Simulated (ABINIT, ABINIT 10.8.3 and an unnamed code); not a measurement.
## Do two plane-wave codes agree on AlAs (F-43m)?

Aim: repeat a many-body step on AlAs (F-43m) in a second program.

Main program and level: ABINIT 10.8.3 and the unnamed code; PBE and many-body steps on it, plane waves.

**1. Set-up**

The structure is cubic, space group F-43m (No. 216). Conventional cell: a = 5.661 Å, b = 5.661 Å, c = 5.661 Å, α = 90.00°, β = 90.00°, γ = 90.00°. Al has 4 As at 2.45 Å nearest. As has 4 Al at 2.45 Å nearest. Farther neighbours are not listed.

The cell and positions come from the Crystallography Open Database and are kept as given unless a step says otherwise.

**2. Empty states on the mesh, 6×6×6 mesh, 428 bands**

This step: ABINIT 10.8.3; DFT, PBE, plane waves, norm-conserving pseudopotentials.

The sums over transitions need many empty states on a uniform mesh; this step solves for them.

run.abi reads:

```
acell 3*1.0 Angstrom
rprim 
  0.000000000000 2.830400000000 2.830400000000
  2.830400000000 0.000000000000 2.830400000000
  2.830400000000 2.830400000000 -0.000000000000
ntypat 2
znucl 13 33
natom 2
typat 1 2
xred 
  0.000000000000 0.000000000000 0.000000000000
  0.250000000000 0.250000000000 0.250000000000
pp_dirpath "pseudos"
pseudos "Al.upf, As.upf"
ecut 44
ngkpt 6 6 6
nshiftk 1
shiftk 0 0 0
kptopt 1
chksymbreak 0
irdden 1
istwfk *1
nband 428
prtvol 0
optdriver 6
gwr_task "HDIAGO"
paral_kgb 0
occopt 1
indata_prefix "in"
outdata_prefix "out"
tmpdata_prefix "tmp"
```

Command:

```sh
$ OMP_NUM_THREADS=1 mpirun -n 4 abinit run.abi > log
```

Numbers of over 12 decimals in the logs are rounded to 6 here.

What it wrote:

```text
.Version 10.8.3 of ABINIT. v10.8.2 released Aug 2026.

 Symmetries : space group F-4 3 m (#216); Bravais cF (face-center cubic)
[... echo of the input left out ...]
== DATASET  1 ==================================================================
-   mpi_nproc: 4, omp_nthreads: 1 (-1 if OMP is not activated)

--- !DatasetInfo
iteration_state: {dtset: 1, }
dimensions: {natom: 2, nkpt: 16, mband: 428, nsppol: 1, nspinor: 1, nspden: 1, mpw: 4314, }
cutoff_energies: {ecut:  44.0, pawecutdg:  -1.0, }
[...]
Indirect band gap semiconductor
 Fundamental gap:     1.436 (eV)
   VBM:     4.434 (eV) at k: [ 0.0000E+00,  0.0000E+00,  0.0000E+00]
   CBM:     5.870 (eV) at k: [ 5.0000E-01,  5.0000E-01,  0.0000E+00]
 Direct gap:         2.044 (eV) at k: [ 0.0000E+00,  0.0000E+00,  0.0000E+00]

== END DATASET(S) ==============================================================
================================================================================

 -outvars: echo values of variables after computation  --------
           etotal      0.0000000000E+00
            nband         428
             nkpt          16
          spgroup         216
 [... the other variables as echoed above ...]

 Calculation completed.
```

Numbers from this step:

```
gap                                                           : 1.436 eV
k of the valence top                                          : 0, 0, 0
k of the conduction bottom                                    : 0.5, 0.5, 0
least direct gap                                              : 2.044 eV
k points computed                                             : 16
lowest point of the top converged band, above the valence top : 236.9982 eV
```

On this mesh the gap is 1.436 eV.

The density comes from a self-consistent run that is not shown.

**3. Screening, 6×6×6 mesh, 179 bands, screening to 212.2 eV**

The RPA dielectric matrix is built and inverted for each q.

This step: RPA screening on PBE, plane waves, norm-conserving pseudopotentials.

Edit run.abi of step 2 so:

```diff
@@ -20,10 +20,11 @@
 chksymbreak 0
-irdden 1
 istwfk *1
-nband 428
-prtvol 0
-optdriver 6
-gwr_task "HDIAGO"
-paral_kgb 0
 occopt 1
+irdwfk 1
+optdriver 3
+nband 179
+ecuteps 7.8
+inclvkb 2
+awtr 1
+symchi 1
 indata_prefix "in"
```

What it wrote:

```text
.Version 10.8.3 of ABINIT. v10.8.2 released Aug 2026.

 Symmetries : space group F-4 3 m (#216); Bravais cF (face-center cubic)
[... echo of the input left out ...]
== DATASET  1 ==================================================================
-   mpi_nproc: 4, omp_nthreads: 1 (-1 if OMP is not activated)

--- !DatasetInfo
iteration_state: {dtset: 1, }
dimensions: {natom: 2, nkpt: 16, mband: 179, nsppol: 1, nspinor: 1, nspden: 1, mpw: 4314, }
cutoff_energies: {ecut:  44.0, pawecutdg:  -1.0, }
electrons: {nelect:   2.60000000E+01, charge:   0.00000000E+00, occopt:   1.00000000E+00, tsmear:   1.00000000E-02, }

 SCREENING: Calculation of the susceptibility and dielectric matrices

 Based on a program developped by R.W. Godby, V. Olevano, G. Onida, and L. Reining.
 Incorporated in ABINIT by V. Olevano, G.-M. Rignanese, and M. Torrent.
.Using double precision arithmetic ; gwpc =  8

[... cell and pseudopotentials left out ...]
--------------------------------------------------------------------------------

 ==== K-mesh for the wavefunctions ====
 Number of points in the irreducible wedge :    16
[... list of points left out ...]
 Together with 24 symmetry operations and time-reversal symmetry
 yields   216 points in the full Brillouin Zone.

 ==== Q-mesh for the screening function ====
 Number of points in the irreducible wedge :    16
[... list of points left out ...]
 Together with 24 symmetry operations and time-reversal symmetry
 yields   216 points in the full Brillouin Zone.

 setmesh: FFT mesh size selected  =    32x   32x   32
          total number of points  =        32768

 vcoul_init : cutoff-mode = AUXILIARY_FUNCTION
 q-points for optical limit:   1
     1)      0.000010    0.000020    0.000030

- screening: taking advantage of time-reversal symmetry
- Maximum band index for partially occupied states nbvw = 13
- Remaining bands to be divided among processors   nbcw = 166
- Number of bands treated by each node ~41

 Number of electrons calculated from density =   26.0000; Expected =   26.0000
 average of density, n =  0.084958
 r_s =    1.4111
 omega_plasma =   28.1162 [eV]

 calculating chi0 at frequencies [eV] :
  1    0.000000E+00    0.000000E+00
  2    0.000000E+00    2.811624E+01

--------------------------------------------------------------------------------
  q-point number  1        q = ( 0.000000, 0.000000, 0.000000) [r.l.u.]
--------------------------------------------------------------------------------
[... chi0 elements left out ...]
 For q-point:  0.000010 0.000020 0.000030
  dielectric constant =  10.1390
  dielectric constant without local fields =  11.5102

  Average fulfillment of the sum rule on Im[epsilon] for q-point    1 :     53.47  [%]
[... wings left out ...]
  q-point number  2        q = ( 0.166667, 0.000000, 0.000000) [r.l.u.]
--------------------------------------------------------------------------------
[... chi0 elements left out ...]
  Average fulfillment of the sum rule on Im[epsilon] for q-point    2 :     60.70  [%]

 [... 14 further q-points ...]
```

Numbers from this step:

```
ε∞ with local fields, on this mesh, along the program's q direction : 10.14
the same without local fields                                       : 11.51
plasma frequency                                                    : 28.12 eV
plane waves in the screening matrix                                 : 331
```

Local fields lower ε∞ by 12 %.

**4. ABINIT, norm-conserving, Godby-Needs plasmon pole**

The self-energy is evaluated for the states that the input lists, and the levels follow from it, in one-shot runs by the linearised quasiparticle equation.

This step: G0W0 on PBE, plane waves, norm-conserving pseudopotentials.

Edit run.abi of step 3 so:

```diff
@@ -23,8 +23,17 @@
 irdwfk 1
-optdriver 3
+optdriver 4
 nband 179
+gwcalctyp 0
+ecutsigx 44
+symsigma 1
+nkptgw 2
+kptgw 
+  0.0000000000 0.0000000000 0.0000000000
+  0.5000000000 0.5000000000 0.0000000000
+bdgw 
+  11 17
+  12 15
 ecuteps 7.8
-inclvkb 2
-awtr 1
-symchi 1
+irdscr 1
+ppmodel 1
 indata_prefix "in"
```

What it wrote:

```text
.Version 10.8.3 of ABINIT. v10.8.2 released Aug 2026.

 Symmetries : space group F-4 3 m (#216); Bravais cF (face-center cubic)
[... echo of the input left out ...]
== DATASET  1 ==================================================================
-   mpi_nproc: 4, omp_nthreads: 1 (-1 if OMP is not activated)

--- !DatasetInfo
iteration_state: {dtset: 1, }
dimensions: {natom: 2, nkpt: 16, mband: 179, nsppol: 1, nspinor: 1, nspden: 1, mpw: 4314, }
cutoff_energies: {ecut:  44.0, pawecutdg:  -1.0, }
electrons: {nelect:   2.60000000E+01, charge:   0.00000000E+00, occopt:   1.00000000E+00, tsmear:   1.00000000E-02, }

 SIGMA: Calculation of the GW corrections

 Based on a program developped by R.W. Godby, V. Olevano, G. Onida, and L. Reining.
 Incorporated in ABINIT by V. Olevano, G.-M. Rignanese, and M. Torrent.
.Using double precision arithmetic ; gwpc =  8

[... cell and pseudopotentials left out ...]
--------------------------------------------------------------------------------

 ==== K-mesh for the wavefunctions ====
 Number of points in the irreducible wedge :    16
[... list of points left out ...]
 Together with 24 symmetry operations and time-reversal symmetry
 yields   216 points in the full Brillouin Zone.

 ==== Q-mesh for screening function ====
 Number of points in the irreducible wedge :    16
[... list of points left out ...]
 Together with 24 symmetry operations and time-reversal symmetry
 yields   216 points in the full Brillouin Zone.

 vcoul_init : cutoff-mode = AUXILIARY_FUNCTION
 q-points for optical limit:   1
     1)      0.000010    0.000020    0.000030
 setmesh: FFT mesh size selected  =    45x   45x   45
          total number of points  =        91125

 Number of electrons calculated from density =   26.0000; Expected =   26.0000
 average of density, n =  0.084958
 r_s =    1.4111
 omega_plasma =   28.1162 [eV]

 === KS Band Gaps ===
  >>>> For spin  1
   Minimum direct gap =   2.0442 [eV], located at k-point      :   0.0000  0.0000  0.0000
   Fundamental gap    =   1.4358 [eV], Top of valence bands at :   0.0000  0.0000  0.0000
                                       Bottom of conduction at :   0.5000  0.5000  0.0000
 SIGMA fundamental parameters:
 PLASMON POLE MODEL  1
 number of plane-waves for SigmaX                 4279
 number of plane-waves for SigmaC and W            331
 number of plane-waves for wavefunctions          4279
 number of bands                                   179
 number of independent spin polarizations            1
 number of spinorial components                      1
 number of k-points in IBZ                          16
 number of q-points in IBZ                          16
 number of symmetry operations                      24
 number of k-points in BZ                          216
 number of q-points in BZ                          216
 number of frequencies for dSigma/dE                 9
 frequency step for dSigma/dE [eV]                0.25
 number of omega for Sigma on real axis              0
 max omega for Sigma on real axis  [eV]           0.00
 zcut for avoiding poles [eV]                     0.10

 EPSILON^-1 parameters (SCR file):
 dimension of the eps^-1 matrix on file            331
 dimension of the eps^-1 matrix used               331
 number of plane-waves for wavefunctions          4279
 number of bands                                   179
 number of q-points in IBZ                          16
 number of frequencies                               2
 number of real frequencies                          1
 number of imag frequencies                          1

 matrix elements of self-energy operator (all in [eV])

 Perturbative Calculation

--- !SelfEnergy_ee
iteration_state: {dtset: 1, }
kpoint     : [   0.000,    0.000,    0.000, ]
spin       : 1
KS_gap     :    2.044
QP_gap     :    2.803
Delta_QP_KS:    0.759
data: !SigmaeeData |
     Band     E0 <VxcDFT>   SigX SigC(E0)      Z dSigC/dE  Sig(E)    E-E0       E
       11   4.434 -13.043 -14.842   0.937   0.784  -0.275 -13.719  -0.676   3.758
       12   4.434 -13.043 -14.842   0.937   0.784  -0.275 -13.719  -0.676   3.758
       13   4.434 -13.043 -14.842   0.937   0.784  -0.275 -13.719  -0.676   3.758
       14   6.478 -11.877  -7.948  -3.824   0.794  -0.259 -11.794   0.082   6.560
       15   8.727  -9.579  -5.167  -4.371   0.785  -0.275  -9.547   0.032   8.759
       16   8.727  -9.579  -5.167  -4.371   0.785  -0.275  -9.547   0.032   8.759
       17   8.727  -9.579  -5.167  -4.371   0.785  -0.275  -9.547   0.032   8.759

--- !SelfEnergy_ee
iteration_state: {dtset: 1, }
kpoint     : [   0.500,    0.500,    0.000, ]
spin       : 1
KS_gap     :    3.609
QP_gap     :    4.355
Delta_QP_KS:    0.746
data: !SigmaeeData |
     Band     E0 <VxcDFT>   SigX SigC(E0)      Z dSigC/dE  Sig(E)    E-E0       E
       12   2.260 -11.606 -14.375   1.656   0.771  -0.298 -12.464  -0.857   1.403
       13   2.260 -11.606 -14.375   1.656   0.771  -0.298 -12.464  -0.857   1.403
       14   5.870  -8.455  -4.893  -3.701   0.802  -0.247  -8.567  -0.112   5.758
       15   6.735  -9.162  -5.383  -3.774   0.799  -0.252  -9.158   0.004   6.738

== END DATASET(S) ==============================================================
================================================================================

 -outvars: echo values of variables after computation  --------
           etotal      0.0000000000E+00
            nband         179
             nkpt          16
          spgroup         216
 [... the other variables as echoed above ...]

 Calculation completed.
```

This step gave:

- G0W0 gap on the points computed: 2 eV
- starting gap on the mesh: 1.436 eV
- k of the valence top: 0, 0, 0
- k of the conduction bottom: 0.5, 0.5, 0
- Z at the valence top: 0.784
- Z at the conduction bottom: 0.802
- least direct G0W0 gap on the computed points: 2.802 eV

The gap on the mesh goes from 1.44 eV to 2.00 eV, a correction of +0.56 eV.

**5. The unnamed code, norm-conserving, Godby-Needs plasmon pole**

This step: unnamed code; G0W0 on PBE, plane waves, norm-conserving pseudopotentials.

G0W0 replaces the xc potential by the self-energy, built once from these orbitals. Only a window of levels is corrected, while the sums run over the empty bands that the input names.

input.yaml reads:

```yaml
crystal:
  lattice:
    - [0.0, 2.8304, 2.8304]
    - [2.8304, 0.0, 2.8304]
    - [2.8304, 2.8304, 0.0]
  atoms:
    - { symbol: Al, position: [0.0, 0.0, 0.0] }
    - { symbol: As, position: [0.25, 0.25, 0.25] }
kpoints:
  mp_grid: { grid: [6, 6, 6] }
hamiltonian:
  xc: pbe
  pseudopotentials: { kind: nc, accuracy: stringent }
scf:
  occupations: { method: fixed }
gw:
  n_empty_bands: 166
  ecut_chi: 212.25
  qp_bands: [v2, c2]
  qp_kpoints: [[0.0, 0.0, 0.0], [0.5, 0.5, 0.0]]
  screening: { model: godby_needs }
  pair_densities: pseudo
  plasmon_pole_fit_frequency: 28.1162
basis:
  ecutwfc: 1197.3
```

Command:

```sh
$ dft run input.yaml --threads 4 --pin off --max-ram 14745MiB --backend cpu --events-out ev --progress --plain --runs-dir out
```

What it wrote:

```text
Warning: basis.ecutwfc = 1197.3 eV is below the records' recommended 1414.992085 eV, and the density's cutoff is lower with it unless basis.ecutrho_ratio is high enough to keep the records' density cutoff: compare with a run at a higher cutoff
Warning: basis.ecutrho_ratio 4 (ecutrho = 4789.2 eV, dense FFT grid 48×48×48): the grid does not resolve the core-correction charge of As (measure 0.10 e/Å^2.5); warned from 0.08. The energy and each atom's force then go with where the atoms sit on the grid: [figures from the program's tests cut] If this deck is also warned that a cutoff or its ratio is below what is recommended, mend that before anything below. First try basis.xc_grid, which is 1 on this run (the dense grid itself), where it is not refused (2, then 3). Above 1 the core-correction charge is laid on the exchange–correlation grid, and this warning is never given, whether or not the level is enough: [rest of the remark cut]
Engine: dft, aarch64-unknown-linux-gnu
Pseudopotentials: kind: nc
Pseudopotential: Al, nc, valence charge 3, recommended cutoff 544.227725 eV (normal), Al.nc.paw (PseudoDojo's, or run here from an input of PseudoDojo's; its table is named by hamiltonian.pseudopotentials.accuracy)
Pseudopotential: As, nc, valence charge 23, recommended cutoff 1414.992085 eV (normal), As.nc.paw (PseudoDojo's, or run here from an input of PseudoDojo's; its table is named by hamiltonian.pseudopotentials.accuracy)
Functional definition: PBE
  parameter kappa = 0.804
  parameter beta = 0.066725
  exchange = pbe_x(kappa = kappa, mu = beta*pi^2/3)
  correlation = pbe_c(beta = beta)
Crystal: 2 atoms, lattice volume = 45.350 Å³
Basis set: ecut = 1197.3 eV, 4279 PW (Γ)
Bands: 17, of which v1, the nominal top of the filled ones, is band 13 counted from 1 (12 counted from 0)
Symmetry: 24 space group operations
Space group: F-43m (ITA 216), of the structure as read, at distance tolerance 3.6e-5 Å
k-points: 16 of 216 (time reversal used)
Non-local potential: Al, projectors of the file, l = 0: 2, l = 1: 2, l = 2: 2
Non-local potential: As, projectors of the file, l = 0: 2, l = 1: 2, l = 2: 2
Initial density: superposition of atomic densities (chi_scale 0.1, normalization cell, long waves kept (reshape's long-wave potential 0.00 eV rms))
Initial wavefunctions: pseudopotential atomic-orbital guess
Functional: x = pbe(κ = 0.804, μ = 0.219515), c = pbe(β = 0.066725)
SCF iter   1: F=—  HF=-8370.424880 eV  |F-HF|=—  |Δ(HF+E_count)|=         —  Δρ=3.71e-2  dr2=6.55e-1  ethr=3.10e-3  ⟨swp⟩=5.0  Hψ=1217  notcnv=0  defer=27
preconditioner: auto → none  [insulator: Δε(μ)=1.793 eV  Ē_g=10.094 eV  n_scr=14 (ndim 8)  ℏωp=15.6 eV  f_vac=0.000  ε∞_Penn≈3.4]
SCF iter   2: F=—  HF=-8370.304766 eV  |F-HF|=—  |Δ(HF+E_count)|=   1.20e-1  Δρ=1.66e-2  dr2=9.45e-2  ethr=2.52e-3  ⟨swp⟩=2.0  Hψ=439  notcnv=0  defer=27
SCF iter   3: F=—  HF=-8370.299186 eV  |F-HF|=—  |Δ(HF+E_count)|=   5.58e-3  Δρ=5.28e-3  dr2=6.78e-3  ethr=3.63e-4  ⟨swp⟩=3.0  Hψ=453  notcnv=0  defer=27
SCF iter   4: F=—  HF=-8370.298510 eV  |F-HF|=—  |Δ(HF+E_count)|=   6.76e-4  Δρ=8.50e-4  dr2=1.26e-4  ethr=2.61e-5  ⟨swp⟩=3.0  Hψ=517  notcnv=0  defer=27
SCF iter   5: F=—  HF=-8370.298562 eV  |F-HF|=—  |Δ(HF+E_count)|=   5.19e-5  Δρ=1.68e-4  dr2=3.95e-6  ethr=4.85e-7  ⟨swp⟩=2.1  Hψ=325  notcnv=0  defer=27
SCF iter   6: F=-8370.298566 eV  HF=-8370.298566 eV  |F-HF|=1.35e-7  |Δ(HF+E_count)|=   3.77e-6  Δρ=2.32e-5  dr2=9.26e-8  ethr=3.85e-10  ⟨swp⟩=5.0  Hψ=1313  notcnv=0
SCF 1 converged in 6 iterations: F = -8370.298566 eV  dr2 = 9.26e-8
NSCF: frozen V_eff on 16 k-points
G₀W₀ screening: q 1/16
[... further progress lines ...]
NSCF: frozen V_eff on 1 k-points
NSCF: frozen V_eff on 1 k-points
SCF converged after 6 iterations
Free energy (F): -8370.298566 eV
Harris-Foulkes:  -8370.298566 eV  (|F-HF|=1.35e-7)
Internal energy: -8370.298566 eV  (E = F + TS)
E sigma→0 (E₀):  -8370.298566 eV
Fermi energy:    6.999381 eV
--- Per-component energies (eV) ---
  E_band       = -1332.181969
  E_kinetic    = 3731.222939
  E_local      = -9823.609129  (includes V_loc(G=0)·N_el)
  E_nonlocal   = -2096.907669
  E_hartree    = 3879.341797
  E_xc         = -782.317171
  E_vxc        = -901.565418  (∫ρ·V_xc dr)
  E_ewald      = -3278.029334
  E_smearing   = -0.000000  (= −TS)
  E_closure    = 0.000000  (closes the sum)
  Σ components = -8370.298566   (vs F -8370.298566, Δ=0.00e0)
--- Band table (eV; the first three rows and the last of 16) ---
  k-point 0: bands = [... 9 lower, -4.8746, 6.9994, 6.9994, 6.9994, 9.0433, 11.2925, 11.2925, 11.2925]
  k-point 1: bands = [... 9 lower, -4.6069, 4.9024, 6.7363, 6.7363, 9.8200, 11.7289, 11.7289, 12.1964]
  k-point 2: bands = [... 9 lower, -3.9296, 2.5084, 6.3360, 6.3360, 9.3668, 11.8674, 11.8674, 14.5010]
  k-point 15: bands = [... 9 lower, -2.8868, 1.8107, 4.0652, 4.3110, 10.1722, 11.1215, 14.1264, 14.8408]
--- G₀W₀: ω_p = 28.1162 eV, 216 q-points, 166 empty bands' worth ---
  eigenvalues of the whole cell's RPA ε∞ on this k-mesh (on a slab, of 1 + 4πα/V) = 10.1441, 10.1441, 10.1441; static W/v taken at q = 0 is 0.098580
  GN-PPA: 5479458/22070649 pairs with Re ω̃² < 0 across q-mesh
  bands read: the sum over 179 bands ends inside a degenerate multiplet in 3 slots, whose members it reads at an even weight; the widest, k=0: bands 179 to 181 (counted from 1) at 1/3 each
    ik  band        ε_KS         Σx   Σc(E_QP)       V_xc       Z   E_QP_lin       E_QP  E_QP is
     0    12      6.9994   -14.9035     1.1408   -13.0429  0.7834     6.2763     6.2796  root
     0    13      6.9994   -14.9035     1.1408   -13.0429  0.7834     6.2763     6.2796  root
     0    14      9.0433    -7.9577    -3.8561   -11.8767  0.7936     9.1063     9.1063  root
     0    15     11.2925    -5.1773    -4.3670    -9.5784  0.7835    11.3266    11.3266  root
    12    12      4.8260   -14.4252     1.9392   -11.6064  0.7699     3.9400     3.9465  root
    12    13      4.8260   -14.4252     1.9392   -11.6064  0.7699     3.9400     3.9465  root
    12    14      8.4350    -4.8994    -3.6663    -8.4554  0.8014     8.3247     8.3246  root
    12    15      9.3001    -5.3945    -3.7692    -9.1616  0.7980     9.2979     9.2979  root
```

Elapsed: 91 s, on 4 threads; peak memory 1.3 GiB.

This step gave:

```
G0W0 gap on the points computed : 2.045 eV
starting gap on the mesh        : 1.436 eV
Z at the valence top            : 0.7834
Z at the conduction bottom      : 0.8014
k of the valence top            : 0, 0, 0
k of the conduction bottom      : 0, -0.5, -0.5
gap by the linearised equation  : 2.048 eV
```

Against G0W0 in ABINIT (6×6×6 mesh, 179 bands, screening to 212.2 eV, Godby-Needs plasmon pole), the gap moves by +0.045 eV.

[end of part 1 of 2]

[Paths, hosts, dates, memory and timing lines, banners, echoed tables and standing remarks are left out of the program output.]

[Logs are printed without paths, hosts, clocks, repeated set-up lines and the standing remarks that a program may print on its own settings, such as how far it seeks lower states.]

[Runs of the session that timed out or met a known fault of the program may be left out.]

[Hosts, paths, dates, database ids (printed as entryN), source tags and the programs' standing remarks are cut or masked in the printed files.]

[G0W0 gaps are taken among the corrected bands and points alone; a level outside them can change the order at an edge.]

[Where the unnamed code stands beside ABINIT at settings called matched, ABINIT's density can come from a denser mesh and the files from another edition; pairs whose starting gaps differed by over 0.03 eV were left out, so agreement reads better than it is.]
